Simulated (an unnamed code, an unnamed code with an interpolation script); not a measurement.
# MoSe2 (P6_3/mmc): quasiparticle bands by Wannier interpolation, part 2 of 2

G0W0 gives levels on a mesh alone; what do the bands of MoSe2 (P6_3/mmc) look like between the points?

unnamed code; LDA, Wannier functions and G0W0, plane waves, PAW. Known limits of the many-body steps: not at the basis limit; no spin-orbit coupling; coarse k mesh.

So far. Step 3 (Wannier functions (Mo:4d Se:4p) on 12×12×4): Near the gap the model misses directly solved bands by 0.5 meV r.m.s. and by 6 meV at most in the window tested. This tests the starting bands, not the corrections carried with them. Step 4 (G0W0 at every point of the mesh: 6×6×2 mesh, 503 empty …): The gap on the mesh goes from 0.83 eV to 1.15 eV, a correction of +0.32 eV.

The database entry behind the starting cell has ideal inner coordinates that were not refined, so it need not match the best structure at ambient conditions.

## Step 5: Interpolating the corrections (continued)

Second differences of levels solved directly at the displaced points, plus the interpolated correction, at the quasiparticle band edges; no spin-orbit coupling; left empty where the band is flat or the interpolated correction rules the curvature. Effective masses, by row:

```
 carrier              point  Cartesian direction  band  LDA mass (m_e)  G0W0 mass (m_e)
    hole                  Γ                  100    46           0.752            0.719
    hole                  Γ                  010    46           0.752            0.733
    hole                  Γ                  110    46           0.751            0.725
    hole                  Γ                  111    46           0.875             0.75
electron  0.179 0.179 0.000                  100    47           0.682            0.635
electron  0.179 0.179 0.000                  010    47           0.542            0.544
electron  0.179 0.179 0.000                  001    47           0.539            0.478
electron  0.179 0.179 0.000                  110    47           0.504            0.509
electron  0.179 0.179 0.000                  111    47           0.515            0.499
```

The density of states has structure finer than the step of the table below, so its rows give means over 0.25 eV, whole bins alone (the curve runs from -8 to 2.8 eV). Peaks (eV: height): G0W0 -5.800: 6.57, -4.500: 6.30, -3.700: 7.31, -2.600: 8.50, -1.300: 6.06, 2.200: 8.89; LDA -5.600: 6.49, -4.300: 6.46, -3.500: 8.00, -2.300: 7.79, -1.300: 6.94, 1.700: 8.71.

Wannier model on a dense mesh, Gaussian width 0.15 eV. Limits: finite bands, cutoff and mesh; no spin-orbit coupling. Density of states against energy, zero at the valence-band top of each set; means over each step; values in states/eV/cell:

| energy (eV) | G0W0 | LDA |
| --- | --- | --- |
| -7.50 | 0 | 0 |
| -7.25 | 0.00228 | 0 |
| -7.00 | 0.136 | 0.00155 |
| -6.75 | 0.979 | 0.0863 |
| -6.50 | 2.28 | 0.797 |
| -6.25 | 3.65 | 2.16 |
| -6.00 | 5.64 | 3.70 |
| -5.75 | 6.10 | 5.91 |
| -5.50 | 3.91 | 6.05 |
| -5.25 | 2.53 | 3.94 |
| -5.00 | 3.56 | 2.34 |
| -4.75 | 5.33 | 3.27 |
| -4.50 | 5.94 | 5.43 |
| -4.25 | 4.21 | 6.21 |
| -4.00 | 4.52 | 4.38 |
| -3.75 | 6.74 | 4.79 |
| -3.50 | 4.69 | 7.15 |
| -3.25 | 3.13 | 4.70 |
| -3.00 | 3.75 | 3.26 |
| -2.75 | 7.03 | 3.73 |
| -2.50 | 7.75 | 6.16 |
| -2.25 | 5.59 | 7.27 |
| -2.00 | 4.59 | 5.51 |
| -1.75 | 2.98 | 4.68 |
| -1.50 | 3.81 | 5.10 |
| -1.25 | 5.66 | 6.49 |
| -1.00 | 3.88 | 4.70 |
| -0.75 | 2.19 | 2.60 |
| -0.50 | 0.984 | 1.06 |
| -0.25 | 0.343 | 0.404 |
| 0.00 | 0.0925 | 0.118 |
| 0.25 | 0.00430 | 0.00557 |
| 0.50 | 1.2e-5 | 0.0123 |
| 0.75 | 9.2e-4 | 0.468 |
| 1.00 | 0.115 | 2.45 |
| 1.25 | 1.20 | 5.15 |
| 1.50 | 3.37 | 7.00 |
| 1.75 | 5.60 | 8.22 |
| 2.00 | 7.84 | 6.95 |
| 2.25 | 8.42 | 6.35 |
| 2.50 | 7.37 | 5.27 |

Corrections by starting level (eV, on the run's own energy scale, so only their differences matter):

```
start  correction
-6.68       −0.17
-5.74       −0.17
-5.24       −0.13
-4.42       −0.17
-3.93       −0.15
-3.33       −0.28
-2.77       −0.22
-2.40      −0.001
-1.84       +0.05
-1.46       +0.06
-0.86       −0.32
-0.51       +0.17
 0.83       +0.42
 1.23       +0.48
 1.62       +0.48
 2.16       +0.39
 2.41       +0.41
 3.11       +0.47
```

## Step 6: LDA+SOC bands, for comparison

The many-body steps leave out spin-orbit coupling, so its effect is taken from a two-component run, with twice the bands.

This step: DFT, LDA with spin-orbit coupling, plane waves, PAW; PAW set soft_1.

File input.yaml:

```yaml
crystal:
  lattice:
    - [3.288, 0.0, 0.0]
    - [-1.644, 2.8474915276, 0.0]
    - [0.0, 0.0, 12.9]
  atoms:
    - { symbol: Mo, position: [0.3333333333, 0.6666666667, 0.25] }
    - { symbol: Mo, position: [0.6666666667, 0.3333333333, 0.75] }
    - { symbol: Se, position: [0.3333333333, 0.6666666667, 0.625] }
    - { symbol: Se, position: [0.6666666667, 0.3333333333, 0.125] }
    - { symbol: Se, position: [0.3333333333, 0.6666666667, 0.875] }
    - { symbol: Se, position: [0.6666666667, 0.3333333333, 0.375] }
kpoints:
  mp_grid: { grid: [6, 6, 2] }
  band_path:
    path:
      - [[0.0, 0.0, 0.0], [0.5, 0.0, 0.0], [0.33333333, 0.33333333, 0.0], [0.0, 0.0, 0.0], [0.0, 0.0, 0.5], [0.5, 0.0, 0.5], [0.33333333, 0.33333333, 0.5], [0.0, 0.0, 0.5]]
      - [[0.5, 0.0, 0.5], [0.5, 0.0, 0.0]]
      - [[0.33333333, 0.33333333, 0.5], [0.33333333, 0.33333333, 0.0]]
    npoints: 10
hamiltonian:
  xc: lda
  pseudopotentials: { kind: paw_fr, paw: { folder: soft_1 }, xc_functional: pbe }
scf:
  occupations: { method: fermi_dirac, width: 0.02 }
  n_extra_bands: 12
magnetization:
  noncollinear: true
  spin_orbit: true
output:
  eigenvalues: true
```

On the command line:

```sh
dft run input.yaml --threads 3 --pin off --max-ram 92160MiB --backend cuda --events-out ev --progress --plain --runs-dir out --devices 1 --max-vram 13GiB
```

Elapsed: 13 s, on 1 × NVIDIA H100 80GB HBM3 (shared by 6 runs) with 3 threads of AMD EPYC 7R13 (Zen 3), shared host; peak memory 1.7 GiB; 20 s of CPU time.

Numbers from this step:

| Item | Value |
| --- | --- |
| filled bands | 92 |
| gap | 0.8147 eV |
| valence top at | Γ |
| conduction bottom at | k = (0.200, 0.200, 0.000) |
| least direct gap | 1.316 eV |

The gap stands −0.01 eV against LDA.

## Step 7: Summary of results

* LDA gap: 0.80 eV
* G0W0 gap over the zone: 1.14 eV, indirect
* least direct G0W0 gap, in the model: 1.74 eV
* with the spin-orbit change: 1.12 eV
* GW settings: 6×6×2 mesh, 503 empty bands, screening to 150 eV, PAW set soft_1 files
* known limits: not at the basis limit; no spin-orbit coupling; coarse k mesh

**Reading.** The Wannier model follows the LDA bands to under 1 meV r.m.s. near the gap. The G0W0 gap over the zone is 1.14 eV, indirect, from Γ to k = (0.179, 0.179, 0.000); on the mesh alone it is 1.15 eV, and a rigid shift of the LDA bands would give 1.12 eV. The valence width in the model goes from 6.68 eV to 6.95 eV. At the band edge the lightest electron mass is 0.50 m_e at the start and 0.48 m_e in G0W0; the G0W0 masses rest on corrections from the 6×6×2 mesh alone and are rough. LDA+SOC gives a gap of 0.81 eV on the same path, a spin-orbit change of −0.01 eV that would bring the G0W0 gap to 1.12 eV. Bands and cutoff are finite, so the gap is not at the basis limit. The miss can reach some tenths of an eV and take either sign; the mesh is an error of its own. Above the frozen window of the model the interpolated levels need not meet the computed ones, even at points of the mesh. The 6×6×2 mesh is coarse for this cell (its supercell is 20 Å along the shortest edge). The RPA ε∞ on it, from the LDA start, is 7.32 and 16.57; such meshes misread the long-range screening, most where the gap is narrow.

[Paths, hosts, dates, memory and timing lines, banners, echoed tables and standing remarks are left out of the program output.]

[Logs are printed without paths, hosts, clocks, repeated set-up lines and the standing remarks that a program may print on its own settings, such as how far it seeks lower states.]

[Runs of the session that timed out or met a known fault of the program may be left out.]

[Hosts, paths, dates, database ids (printed as entryN), source tags and the programs' standing remarks are cut or masked in the printed files.]
